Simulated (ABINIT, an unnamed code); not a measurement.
# Excitons of BP (P6_3mc): kernels and approximations, part 2 of 3

Wanted: excitons and ε₂ of BP (P6_3mc), with cost.

ABINIT 10.8.3.22 (patched build) and the unnamed code; LDA and many-body steps on it, plane waves. Known limits of the many-body steps: not at the basis limit; coarse k mesh; bindings not settled in the k mesh.

So far. Step 5 (Excitons): The lowest state lies at 3.061 eV, 0.324 eV under the direct gap. Step 6 (Triplet (no exchange term)): The lowest triplet lies at 3.027 eV; without spin-orbit coupling triplets are dark, so no spectrum is read.

## Step 7: Beyond Tamm-Dancoff

Level of this step: Bethe-Salpeter equation on LDA with a scissors shift, plane waves, norm-conserving pseudopotentials (ABINIT).

Input file run.abi:

```
acell 3*1.0 Angstrom
rprim 
  3.188315636131 0.000000000018 0.000000000000
  -1.594157818081 2.761162336164 0.000000000000
  0.000000000000 0.000000000000 5.290073530000
ntypat 2
znucl 5 15
natom 4
typat 1 1 2 2
xred 
  0.666666666667 0.333333333333 0.500407340000
  0.333333333333 0.666666666667 0.000407340000
  0.666666666667 0.333333333333 0.874592660000
  0.333333333333 0.666666666667 0.374592660000
pp_dirpath "pseudos"
pseudos "B.upf, P.upf"
ecut 34
ngkpt 3 3 2
nshiftk 1
shiftk 0 0 0
kptopt 1
chksymbreak 0
istwfk *1
occopt 1
irdwfk 1
optdriver 99
bs_calctype 1
mbpt_sciss 0.655 eV
bs_loband 4
nband 12
bs_exchange_term 1
bs_coulomb_term 11
bs_coupling 1
bs_algorithm 1
bs_freq_mesh 0 7 0.05 eV
zcut 0.15 eV
ecuteps 3.6
ecutwfn 17
inclvkb 2
irdscr 1
indata_prefix "in"
outdata_prefix "out"
tmpdata_prefix "tmp"
```

Launch:

```console
abinit run.abi > log
```

Numbers of over 12 decimals in the logs are rounded to 6 here.

The log of the run:

```text
.Version 10.8.3.22 of ABINIT. v10.8.2 released Aug 2026.

 Symmetries : space group P6_3 m c (#186); Bravais hP (primitive hexag.)
[... echo of the input left out ...]
== DATASET  1 ==================================================================
-   mpi_nproc: 1, omp_nthreads: -1 (-1 if OMP is not activated)

--- !DatasetInfo
iteration_state: {dtset: 1, }
dimensions: {natom: 4, nkpt: 6, mband: 12, nsppol: 1, nspinor: 1, nspden: 1, mpw: 1075, }
cutoff_energies: {ecut:  17.0, pawecutdg:  -1.0, }
electrons: {nelect:   1.60000000E+01, charge:   0.00000000E+00, occopt:   1.00000000E+00, tsmear:   1.00000000E-02, }

 Exciton: Calculation of dielectric properties by solving the Bethe-Salpeter equation
 in frequency domain and reciprocal space on a transitions basis set.
 Based on a program developed by L. Reining, V. Olevano, F. Sottile,
 S. Albrecht, and G. Onida. Incorporated in ABINIT by M. Giantomassi.

.Using double precision arithmetic ; gwpc =  8

[... cell and pseudopotentials left out ...]
--------------------------------------------------------------------------------

 ==== K-mesh for the wavefunctions ====
 Number of points in the irreducible wedge :     6
[... list of points left out ...]
 Together with 12 symmetry operations and time-reversal symmetry
 yields    18 points in the full Brillouin Zone.

 ==== Q-mesh for the screening function ====
 Number of points in the irreducible wedge :     6
[... list of points left out ...]
 Together with 12 symmetry operations and time-reversal symmetry
 yields    18 points in the full Brillouin Zone.

 vcoul_init : cutoff-mode = AUXILIARY_FUNCTION
 q-points for optical limit:   1
     1)      0.000010    0.000020    0.000030
 setmesh: FFT mesh size selected  =    15x   15x   30
[...]
q = (  0.000000  0.830445  0.000000) [r.l.u.]
 q = (  0.000000  0.000000  1.591039) [r.l.u.]
 q = (  0.958915 -0.479458  0.000000) [r.l.u.]
 q = (  0.000000  0.830445  0.000000) [r.l.u.]
 q = (  0.000000  0.000000  1.591039) [r.l.u.]
 Number of electrons calculated from density =   15.9988; Expected =   16.0000
 average of density, n =  0.050907
 r_s =    1.6738
 omega_plasma =   21.7643 [eV]

. Writing resonant excitonic Hamiltonian on file out_BSR; file size=   0.00 [Gb].
. Writing coupling excitonic Hamiltonian on file out_BSC; file size=   0.00 [Gb].
. Direct diagonalization of the full excitonic Hamiltonian, Matrix size= 720
. Using LAPACK sequential version to solve FHv = ev with H positive definite.
 First excitonic eigenvalue:    3.07 [eV].
 Last  excitonic eigenvalue:   15.61 [eV].

 GW  direct gap       3.38  0.00 [eV]
 EXC direct gap       3.07  0.00 [eV]
 EXC binding energy   0.32  0.00 [eV]

 Excitonic eigenvalues up to the GW energy gap [eV]
361 (  3.07  0.00)
362 (  3.10  0.00)
363 (  3.10  0.00)
364 (  3.15  0.00)

 Macroscopic dielectric function:
 omega [eV] <KS_RPA_nlf>  <GW_RPA_nlf>  <BSE>
   0.0000  12.3203   0.0000  11.0697   0.0000  11.9186   0.0000
   0.0500  12.3214   0.0066  11.0704   0.0044  11.9196   0.0062
   0.1000  12.3247   0.0131  11.0726   0.0089  11.9227   0.0124
[...]
0.4000  12.3906   0.0534  11.1172   0.0359  11.9848   0.0503
   0.4500  12.4095   0.0603  11.1299   0.0406  12.0026   0.0568

 Writing KS-RPA macroscopic dielectric function without local fields to file: out_RPA_NLF_MDF
 Writing GW-RPA macroscopic dielectric function without local fields to file: out_GW_NLF_MDF
 Writing EXC Macroscopic dielectric function to file: out_EXC_MDF

== END DATASET(S) ==============================================================
================================================================================

 -outvars: echo values of variables after computation  --------
           etotal      0.0000000000E+00
            nband          12
             nkpt           6
          spgroup         186
 [... the other variables as echoed above ...]

 Calculation completed.
```

Numbers from this step:

- direct gap of the transition levels: 3.385 eV
- transitions in the window: 360
- lowest state: 3.07 eV
- binding of the lowest state below the direct gap: 0.3147 eV
- Coulomb term of one mesh cell: 0.3346 eV

The binding is 0.94 times the screened Coulomb term of one mesh cell (0.33 eV), so it is not shown settled.

The lowest state lies at 3.070 eV, 0.315 eV under the direct gap.

Mean over the three Cartesian directions of q; broadening 0.15 eV; transition window only. Limits: finite bands, cutoff and mesh; coarse k mesh; exciton not shown settled in the k mesh. The ε₂ by photon energy; read off at these points:

| photon energy (eV) | BSE | no electron-hole interaction | Kohn-Sham, no shift |
| --- | --- | --- | --- |
| 0.00 | 0 | 0 | 0 |
| 0.20 | 0.0249 | 0.0178 | 0.0264 |
| 0.40 | 0.0502 | 0.0359 | 0.0534 |
| 0.60 | 0.0768 | 0.0547 | 0.0818 |
| 0.80 | 0.105 | 0.0745 | 0.112 |
| 1.00 | 0.136 | 0.0956 | 0.146 |
| 1.20 | 0.170 | 0.119 | 0.185 |
| 1.40 | 0.210 | 0.144 | 0.231 |
| 1.60 | 0.256 | 0.174 | 0.287 |
| 1.80 | 0.312 | 0.208 | 0.361 |
| 2.00 | 0.382 | 0.248 | 0.465 |
| 2.20 | 0.475 | 0.299 | 0.635 |
| 2.40 | 0.607 | 0.364 | 0.992 |
| 2.60 | 0.820 | 0.456 | 2.13 |
| 2.80 | 1.25 | 0.600 | 3.16 |
| 3.00 | 2.52 | 0.880 | 3.26 |
| 3.20 | 4.38 | 1.68 | 5.55 |
| 3.40 | 4.65 | 3.40 | 4.58 |
| 3.60 | 7.40 | 2.88 | 8.75 |
| 3.80 | 5.76 | 5.45 | 4.49 |
| 4.00 | 10.2 | 4.38 | 3.07 |
| 4.20 | 6.10 | 7.69 | 3.41 |
| 4.40 | 5.76 | 5.66 | 4.84 |
| 4.60 | 8.86 | 3.21 | 8.58 |
| 4.80 | 18.9 | 3.22 | 20.8 |
| 5.00 | 60.4 | 4.34 | 32.9 |
| 5.10 | 91.9 | 5.37 | 42.3 |
| 5.20 | 72.9 | 7.10 | 65.1 |
| 5.25 | 58.3 | 8.43 | 73.0 |
| 5.40 | 43.0 | 16.2 | 65.6 |
| 5.60 | 24.5 | 30.8 | 43.6 |
| 5.80 | 15.1 | 51.6 | 32.0 |
| 5.95 | 16.6 | 72.9 | 37.8 |
| 6.00 | 18.8 | 68.9 | 37.3 |
| 6.20 | 34.3 | 49.5 | 21.4 |
| 6.25 | 34.4 | 44.0 | 18.2 |
| 6.40 | 21.5 | 34.2 | 10.8 |
| 6.60 | 10.7 | 37.7 | 11.0 |
| 6.80 | 8.48 | 24.6 | 7.94 |

## Step 8: RPA with local fields (no direct term)

Changes to run.abi since step 7:

```diff
@@ -29,8 +29,8 @@
 bs_loband 4
-nband 12
+nband 14
 bs_exchange_term 1
-bs_coulomb_term 11
-bs_coupling 1
-bs_algorithm 1
-bs_freq_mesh 0 7 0.05 eV
+bs_coulomb_term 0
+bs_coupling 0
+bs_algorithm 2
+bs_freq_mesh 0 9 0.05 eV
 zcut 0.15 eV
@@ -40,2 +40,4 @@
 irdscr 1
+bs_haydock_niter 300
+bs_haydock_tol -0.02 0
 indata_prefix "in"
```

Launch:

```console
abinit run.abi > log
```

The log of the run:

```text
.Version 10.8.3.22 of ABINIT. v10.8.2 released Aug 2026.

 Symmetries : space group P6_3 m c (#186); Bravais hP (primitive hexag.)
[... echo of the input left out ...]
== DATASET  1 ==================================================================
-   mpi_nproc: 1, omp_nthreads: -1 (-1 if OMP is not activated)

--- !DatasetInfo
iteration_state: {dtset: 1, }
dimensions: {natom: 4, nkpt: 6, mband: 14, nsppol: 1, nspinor: 1, nspden: 1, mpw: 1075, }
cutoff_energies: {ecut:  17.0, pawecutdg:  -1.0, }
[...]
0.0500  13.3782   0.0070  12.0277   0.0047  11.5224   0.0042
   0.1000  13.3817   0.0140  12.0301   0.0095  11.5245   0.0084
[...]
0.4000  13.4518   0.0568  12.0777   0.0384  11.5667   0.0341
   0.4500  13.4719   0.0642  12.0912   0.0433  11.5787   0.0384

== END DATASET(S) ==============================================================
================================================================================

 -outvars: echo values of variables after computation  --------
           etotal      0.0000000000E+00
            nband          14
             nkpt           6
          spgroup         186
 [... the other variables as echoed above ...]

 Calculation completed.
```

This step gave:

```
direct gap of the transition levels : 3.385 eV
transitions in the window           : 540
```

Mean over the three Cartesian directions of q; broadening 0.15 eV; transition window only. Limits: finite bands, cutoff and mesh; coarse k mesh. Table of ε₂ by photon energy; read off at these points:

| photon energy (eV) | BSE | no electron-hole interaction | Kohn-Sham, no shift |
| --- | --- | --- | --- |
| 0.00 | 0 | 0 | 0 |
| 0.20 | 0.0169 | 0.0190 | 0.0280 |
| 0.40 | 0.0341 | 0.0384 | 0.0568 |
| 0.60 | 0.0518 | 0.0584 | 0.0869 |
| 0.80 | 0.0703 | 0.0795 | 0.119 |
| 1.00 | 0.0902 | 0.102 | 0.155 |
| 1.20 | 0.112 | 0.127 | 0.196 |
| 1.40 | 0.136 | 0.154 | 0.244 |
| 1.60 | 0.162 | 0.185 | 0.303 |
| 1.80 | 0.194 | 0.221 | 0.379 |
| 2.00 | 0.230 | 0.263 | 0.487 |
| 2.20 | 0.275 | 0.316 | 0.660 |
| 2.40 | 0.333 | 0.384 | 1.02 |
| 2.60 | 0.412 | 0.479 | 2.17 |
| 2.80 | 0.531 | 0.626 | 3.20 |
| 3.00 | 0.748 | 0.909 | 3.30 |
| 3.20 | 1.30 | 1.71 | 5.60 |
| 3.40 | 3.09 | 3.43 | 4.65 |
| 3.60 | 2.75 | 2.93 | 8.84 |
| 3.80 | 4.32 | 5.50 | 4.60 |
| 4.00 | 4.16 | 4.44 | 3.20 |
| 4.20 | 5.83 | 7.77 | 3.58 |
| 4.30 | 7.86 | 8.53 | 4.19 |
| 4.40 | 6.11 | 5.76 | 5.07 |
| 4.60 | 2.99 | 3.33 | 8.92 |
| 4.80 | 2.66 | 3.38 | 21.3 |
| 5.00 | 3.29 | 4.56 | 33.9 |
| 5.20 | 4.79 | 7.41 | 67.8 |
| 5.30 | 6.41 | 10.6 | 77.4 |
| 5.40 | 9.37 | 16.6 | 73.2 |
| 5.60 | 18.5 | 31.6 | 49.5 |
| 5.80 | 28.1 | 53.5 | 38.2 |
| 5.95 | 50.3 | 77.6 | 40.5 |
| 6.00 | 54.4 | 75.2 | 39.3 |
| 6.15 | 62.3 | 63.8 | 25.4 |
| 6.20 | 60.7 | 55.6 | 22.4 |
| 6.40 | 56.5 | 41.5 | 11.5 |
| 6.60 | 45.9 | 40.4 | 11.6 |
| 6.80 | 33.7 | 25.7 | 8.90 |
| 7.00 | 17.9 | 13.3 | 8.52 |
| 7.20 | 18.1 | 11.0 | 12.0 |
| 7.40 | 13.4 | 9.74 | 8.75 |
| 7.60 | 8.72 | 7.87 | 7.57 |
| 7.80 | 12.8 | 11.5 | 9.50 |
| 8.00 | 9.44 | 10.1 | 14.0 |
| 8.20 | 7.33 | 7.23 | 8.02 |
| 8.40 | 8.74 | 8.65 | 4.03 |
| 8.60 | 12.3 | 14.1 | 2.33 |
| 8.65 | 13.1 | 14.1 | 2.09 |
| 8.80 | 10.2 | 8.84 | 1.82 |
| 9.00 | 9.13 | 5.05 | 1.97 |

## Step 9: Dielectric constant by perturbation theory

This step: unnamed code; DFT, LDA, linear response to an electric field, plane waves, PAW.

The response to a uniform field gives ε∞, a yardstick for the screening that GW builds on its mesh.

Input file input.yaml:

```yaml
crystal:
  lattice:
    - [3.1883156361, 0.0, 0.0]
    - [-1.5941578181, 2.7611623362, 0.0]
    - [0.0, 0.0, 5.29007353]
  atoms:
    - { symbol: B, position: [0.6666666667, 0.3333333333, 0.50040734] }
    - { symbol: B, position: [0.3333333333, 0.6666666667, 0.00040734] }
    - { symbol: P, position: [0.6666666667, 0.3333333333, 0.87459266] }
    - { symbol: P, position: [0.3333333333, 0.6666666667, 0.37459266] }
kpoints:
  mp_grid: { grid: [6, 6, 4] }
hamiltonian:
  xc: lda
scf:
  occupations: { method: fixed }
dielectric: {}
```

Launch:

```console
dft run input.yaml --threads 1 --pin off --max-ram 1382MiB --backend cpu --events-out ev --progress --plain --runs-dir out
```

The log of the run:

```text
Engine: dft, aarch64-unknown-linux-gnu
Pseudopotentials: kind: paw
Pseudopotential: B, paw, valence charge 3, recommended cutoff 420 eV (normal), B.paw
Pseudopotential: P, paw, valence charge 5, recommended cutoff 420 eV (normal), P.paw
Functional definition: SPW92
  exchange = slater_x
  correlation = pw_c
Crystal: 4 atoms, lattice volume = 46.571 Å³
[...]
0.00000   -0.57523   -0.00000
[...]
site 2:
[...]
0.00000    0.00000    0.57417
    site 3:
         0.57523    0.00000   -0.00000
        -0.00000    0.57523    0.00000
        -0.00000   -0.00000    0.57417
  Z* charge neutrality: 1.069e-2 e pre-enforcement
  solved inside a basis spanned on kpoints, on 10×10×6 k-points, its susceptibility summed on 14×14×8: ε∞ is read to err by 4.8e-2, Z* by 9.4e-3 e (field_mesh: kpoints solves on kpoints); Z* is corrected for what the basis lacks
[key lines of the parts left out:]
SCF converged after 7 iterations
Free energy (F): -1753.196676 eV
Fermi energy:    9.407097 eV
```

Elapsed: 67 s, on 1 thread; peak memory 0.48 GiB.

The field response gives a mean ε∞ of 9.14, which the model screening below takes as its input.

## Step 10: Model screening

This step: ABINIT 10.8.3.22 (patched build); Bethe-Salpeter equation on LDA with a scissors shift, plane waves, norm-conserving pseudopotentials.

Changes to run.abi since step 8:

```diff
@@ -31,3 +31,3 @@
 bs_exchange_term 1
-bs_coulomb_term 0
+bs_coulomb_term 21
 bs_coupling 0
@@ -39,3 +39,4 @@
 inclvkb 2
-irdscr 1
+mdf_epsinf 9.14
+irdden 1
 bs_haydock_niter 300
```

Launch:

```console
abinit run.abi > log
```

The log of the run:

```text
.Version 10.8.3.22 of ABINIT. v10.8.2 released Aug 2026.

 Symmetries : space group P6_3 m c (#186); Bravais hP (primitive hexag.)
[... echo of the input left out ...]
== DATASET  1 ==================================================================
-   mpi_nproc: 1, omp_nthreads: -1 (-1 if OMP is not activated)

--- !DatasetInfo
iteration_state: {dtset: 1, }
dimensions: {natom: 4, nkpt: 6, mband: 14, nsppol: 1, nspinor: 1, nspden: 1, mpw: 1075, }
cutoff_energies: {ecut:  17.0, pawecutdg:  -1.0, }
[...]
0.0500  13.3782   0.0070  12.0277   0.0047  13.7107   0.0074
   0.1000  13.3817   0.0140  12.0301   0.0095  13.7144   0.0147
[...]
0.4000  13.4518   0.0568  12.0777   0.0384  13.7882   0.0597
   0.4500  13.4719   0.0642  12.0912   0.0433  13.8092   0.0674

== END DATASET(S) ==============================================================
================================================================================

 -outvars: echo values of variables after computation  --------
           etotal      0.0000000000E+00
            nband          14
             nkpt           6
          spgroup         186
 [... the other variables as echoed above ...]

 Calculation completed.
```

Numbers from this step:

```
direct gap of the transition levels : 3.385 eV
transitions in the window           : 540
Coulomb term of one mesh cell       : 0.4747 eV
```

The ε₂ has structure finer than the step of the table below, so its rows give means over 0.25 eV, whole bins alone (the curve runs from 0 to 9 eV). Peaks (eV: height): BSE 5.000: 97.9, 6.100: 38.2; no electron-hole interaction 5.950: 77.6; Kohn-Sham, no shift 5.300: 77.4.

Mean over the three Cartesian directions of q; broadening 0.15 eV; transition window only. Limits: finite bands, cutoff and mesh; coarse k mesh; exciton not shown settled in the k mesh. The ε₂ by photon energy; means over each step:

| photon energy (eV) | BSE | no electron-hole interaction | Kohn-Sham, no shift |
| --- | --- | --- | --- |
| 0.25 | 0.0370 | 0.0239 | 0.0352 |
| 0.50 | 0.0754 | 0.0484 | 0.0718 |
| 0.75 | 0.117 | 0.0742 | 0.111 |
| 1.00 | 0.162 | 0.102 | 0.156 |
| 1.25 | 0.215 | 0.133 | 0.208 |
| 1.50 | 0.279 | 0.169 | 0.273 |
| 1.75 | 0.359 | 0.211 | 0.360 |
| 2.00 | 0.468 | 0.264 | 0.491 |
| 2.25 | 0.630 | 0.332 | 0.742 |
| 2.50 | 0.922 | 0.430 | 1.52 |
| 2.75 | 1.71 | 0.589 | 3.07 |
| 3.00 | 3.94 | 0.944 | 3.61 |
| 3.25 | 4.85 | 2.23 | 5.03 |
| 3.50 | 6.83 | 3.09 | 6.60 |
| 3.75 | 7.82 | 4.57 | 5.92 |
| 4.00 | 8.15 | 4.91 | 3.32 |
| 4.25 | 6.06 | 7.60 | 3.94 |
| 4.50 | 10.1 | 4.34 | 6.80 |
| 4.75 | 29.7 | 3.34 | 17.7 |
| 5.00 | 82.6 | 4.67 | 35.6 |
| 5.25 | 56.5 | 9.41 | 69.7 |
| 5.50 | 33.4 | 24.6 | 62.1 |
| 5.75 | 21.5 | 47.1 | 41.7 |
| 6.00 | 31.9 | 73.7 | 36.2 |
| 6.25 | 27.5 | 52.4 | 19.2 |
| 6.50 | 12.9 | 39.3 | 11.1 |
| 6.75 | 9.18 | 30.4 | 9.75 |
| 7.00 | 6.38 | 14.4 | 8.97 |
| 7.25 | 6.53 | 11.0 | 11.1 |
| 7.50 | 6.66 | 8.62 | 7.78 |
| 7.75 | 6.55 | 10.4 | 9.09 |
| 8.00 | 9.00 | 9.92 | 12.4 |
| 8.25 | 8.68 | 7.66 | 7.03 |
| 8.50 | 4.32 | 11.0 | 3.10 |
| 8.75 | 2.18 | 10.7 | 1.92 |

## Step 11: Empty states on the mesh, 6×6×4 mesh, 24 bands

This step: DFT, LDA, plane waves, norm-conserving pseudopotentials.

Input file run.abi:

```
acell 3*1.0 Angstrom
rprim 
  3.188315636131 0.000000000018 0.000000000000
  -1.594157818081 2.761162336164 0.000000000000
  0.000000000000 0.000000000000 5.290073530000
ntypat 2
znucl 5 15
natom 4
typat 1 1 2 2
xred 
  0.666666666667 0.333333333333 0.500407340000
  0.333333333333 0.666666666667 0.000407340000
  0.666666666667 0.333333333333 0.874592660000
  0.333333333333 0.666666666667 0.374592660000
pp_dirpath "pseudos"
pseudos "B.upf, P.upf"
ecut 34
ngkpt 6 6 4
nshiftk 1
shiftk 0.11 0.21 0.31
kptopt 3
chksymbreak 0
iscf -2
irdden 1
istwfk *1
nband 24
nbdbuf 4
tolwfr 1e-09
nstep 60
prtvol 0
indata_prefix "in"
outdata_prefix "out"
tmpdata_prefix "tmp"
```

Launch:

```console
abinit run.abi > log
```

The log of the run:

```text
.Version 10.8.3.22 of ABINIT. v10.8.2 released Aug 2026.

 Symmetries : space group P6_3 m c (#186); Bravais hP (primitive hexag.)
[... echo of the input left out ...]
== DATASET  1 ==================================================================
-   mpi_nproc: 1, omp_nthreads: -1 (-1 if OMP is not activated)

--- !DatasetInfo
iteration_state: {dtset: 1, }
dimensions: {natom: 4, nkpt: 144, mband: 24, nsppol: 1, nspinor: 1, nspden: 1, mpw: 3003, }
cutoff_energies: {ecut:  34.0, pawecutdg:  -1.0, }
[...]
-0.29693   -0.18346   -0.05669    0.19342    0.19957    0.25290    0.27033    0.27474
   0.38033    0.38497    0.40293    0.40566    0.48849    0.49300    0.57049    0.61022
   0.62002    0.66296    0.69926    0.74546    0.74988    0.76039    0.82344    0.90847
 prteigrs : prtvol=0 or 1, do not print more k-points.

== END DATASET(S) ==============================================================
================================================================================

 -outvars: echo values of variables after computation  --------
            nband          24
             nkpt         144
          spgroup         186
 [... the other variables as echoed above ...]

 Calculation completed.
```

Numbers from this step:

```yaml
gap: 1.276 eV
k_of_the_valence_top: 0.0183, 0.035, 0.0775
k_of_the_conduction_bottom: -0.315, -0.2983, 0.0775
least_direct_gap: 2.873 eV
k_points_computed: 144
lowest_point_of_the_top_converged_band_above_the_valence_top: 11.84 eV
```

On this mesh the gap is 1.276 eV.

## Step 12: Denser, shifted k mesh (6×6×4)

This step: Bethe-Salpeter equation on LDA with a scissors shift, plane waves, norm-conserving pseudopotentials.

Changes to run.abi since step 11:

```diff
@@ -22,10 +22,23 @@
 chksymbreak 0
-iscf -2
+istwfk *1
+occopt 1
+irdwfk 1
+optdriver 99
+bs_calctype 1
+mbpt_sciss 0.655 eV
+bs_loband 4
+nband 14
+bs_exchange_term 1
+bs_coulomb_term 21
+bs_coupling 0
+bs_algorithm 2
+bs_freq_mesh 0 10 0.1 eV
+zcut 0.15 eV
+ecuteps 3
+ecutwfn 17
+inclvkb 2
+mdf_epsinf 9.14
 irdden 1
-istwfk *1
-nband 24
-nbdbuf 4
-tolwfr 1e-09
-nstep 60
-prtvol 0
+bs_haydock_niter 300
+bs_haydock_tol -0.02 0
 indata_prefix "in"
```

Launch:

```console
abinit run.abi > log
```

The log of the run:

```text
.Version 10.8.3.22 of ABINIT. v10.8.2 released Aug 2026.

 Symmetries : space group P6_3 m c (#186); Bravais hP (primitive hexag.)
[... echo of the input left out ...]
== DATASET  1 ==================================================================
-   mpi_nproc: 1, omp_nthreads: -1 (-1 if OMP is not activated)

--- !DatasetInfo
iteration_state: {dtset: 1, }
dimensions: {natom: 4, nkpt: 144, mband: 14, nsppol: 1, nspinor: 1, nspden: 1, mpw: 1075, }
cutoff_energies: {ecut:  17.0, pawecutdg:  -1.0, }
[...]
0.1000   9.2118   0.0076   8.3873   0.0054   9.3052   0.0076
   0.2000   9.2193   0.0151   8.3927   0.0107   9.3128   0.0153
[...]
0.8000   9.3735   0.0633   8.5016   0.0444   9.4681   0.0637
   0.9000   9.4185   0.0722   8.5331   0.0504   9.5134   0.0725

== END DATASET(S) ==============================================================
================================================================================

 -outvars: echo values of variables after computation  --------
           etotal      0.0000000000E+00
            nband          14
             nkpt         144
          spgroup         186
 [... the other variables as echoed above ...]

 Calculation completed.
```

Numbers from this step:

```
direct gap of the transition levels : 3.528 eV
transitions in the window           : 4320
Coulomb term of one mesh cell       : 0.2374 eV
```

(Part 2 of 3 ends here.)

[Paths, hosts, dates, memory and timing lines, banners, echoed tables and standing remarks are left out of the program output.]

[Logs are printed without paths, hosts, clocks, repeated set-up lines and the standing remarks that a program may print on its own settings, such as how far it seeks lower states.]

[Runs of the session that timed out or met a known fault of the program may be left out.]

[Hosts, paths, dates, database ids (printed as entryN), source tags and the programs' standing remarks are cut or masked in the printed files.]

[G0W0 gaps are taken among the corrected bands and points alone; a level outside them can change the order at an edge.]

[Where the unnamed code stands beside ABINIT at settings called matched, ABINIT's density can come from a denser mesh and the files from another edition; pairs whose starting gaps differed by over 0.03 eV were left out, so agreement reads better than it is.]
